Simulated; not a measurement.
## Ge (Fd-3m, 2 atoms in the cell): mode 4 against volume, fitted and tested on a withheld row

System: Ge (Fd-3m, 2 atoms in the cell), 2 Ge in the cell. From the study “Ge (Fd-3m, 2 atoms in the cell): zone-centre modes under pressure”.

Method: DFT r2SCAN, scalar-relativistic, plane waves, PAW; PAW set soft_1. Settings shared by all rows: cutoff 500 eV, 12×12×12 k-mesh, Gaussian occupations, smearing width 0.02 eV. These are harmonic frequencies at zero temperature: anharmonic shifts, linewidths and thermal expansion are left out. The PAW files were made for PBE; the program adapts parts of them to the functional of the run, but their partial waves stay those of PBE, an approximation that was not tested in this session. Only the zone centre was solved, so an instability at another wavevector cannot show here. The k mesh is shifted off Γ, so the gap on the mesh misses a band edge that lies there. The shift also lowers the symmetry that the program can use, which splits degenerate modes slightly; labels are left out.

Each mode is tracked from rest by its pattern, and modes that stay within 0.3 cm⁻¹ of each other stand once; shape and atoms are relaxed in each cell where symmetry leaves them free; all runs use 12×12×12 k points and Gaussian smearing of 0.02 eV.

The table, with one value held back:

| volume (Å³/atom) | mode 4 (cm⁻¹) |
| --- | --- |
| 20.549 | 329.89 |
| 21.005 | 322.60 |
| 21.462 | 315.60 |
| 21.919 | 308.79 |
| 22.375 | ? |
| 22.604 | 299.17 |
| 22.832 | 295.99 |
| 23.289 | 289.90 |
| 23.745 | 284.00 |
| 24.202 | 278.23 |

Fit the rows given and predict the mode 4 at volume = 22.375 Å³/atom.

**Law.** A mode obeys ln ω = const − γ ln V where its Grüneisen parameter γ is constant; over this range γ drifts, so a cubic in u = ln(V/22.604) is fitted. In symbols, ln ω = c0 + c1 u + c2 u² + c3 u³, with mode 4 in cm⁻¹.

**Fit.** Least squares on 9 rows gives c0 = 5.70088, c1 = -1.0426, c2 = -0.22159 and c3 = -0.63965.

| volume (Å³/atom) | ln ω | computed | fit | computed − fit |
| --- | --- | --- | --- | --- |
| 20.549 | 5.7988 | 329.89 | 329.902 | -0.012 |
| 21.005 | 5.7764 | 322.60 | 322.606 | -0.006 |
| 21.462 | 5.7545 | 315.60 | 315.584 | 0.016 |
| 21.919 | 5.7327 | 308.79 | 308.824 | -0.034 |
| 22.604 | 5.7010 | 299.17 | 299.131 | 0.039 |
| 22.832 | 5.6903 | 295.99 | 296.010 | -0.020 |
| 23.289 | 5.6695 | 289.90 | 289.901 | -0.001 |
| 23.745 | 5.6490 | 284.00 | 283.986 | 0.014 |
| 24.202 | 5.6284 | 278.23 | 278.223 | 0.007 |

At u = 0 the slope gives γ = −c1 = 1.04, and γ changes by −2 c2 = 0.443 per unit of ln V.

**Prediction.** At volume = 22.375 Å³/atom, the fit gives ln ω = 5.7115, so the law predicts 302.316 cm⁻¹. The computed value is 302.28 cm⁻¹, 0.036 below the prediction (under 0.1 % of it). The row lies between fitted rows, so this is an interpolation.

Measured cost of this study's runs, whether or not they are used above (r2SCAN, Ge, 2 atoms, k-mesh 12×12×12, cutoff 500 eV), all on 4 threads of Intel Xeon 6975P-C (Granite Rapids), shared host:

| run | runs | wall time |
| --- | --- | --- |
| cell relaxation | 11 | 4.9 to 10 s each |
| DFPT phonons | 10 | 28 to 33 s each |

[Hosts, paths, dates, database ids (printed as entryN), source tags and the programs' standing remarks are cut or masked in the printed files.]
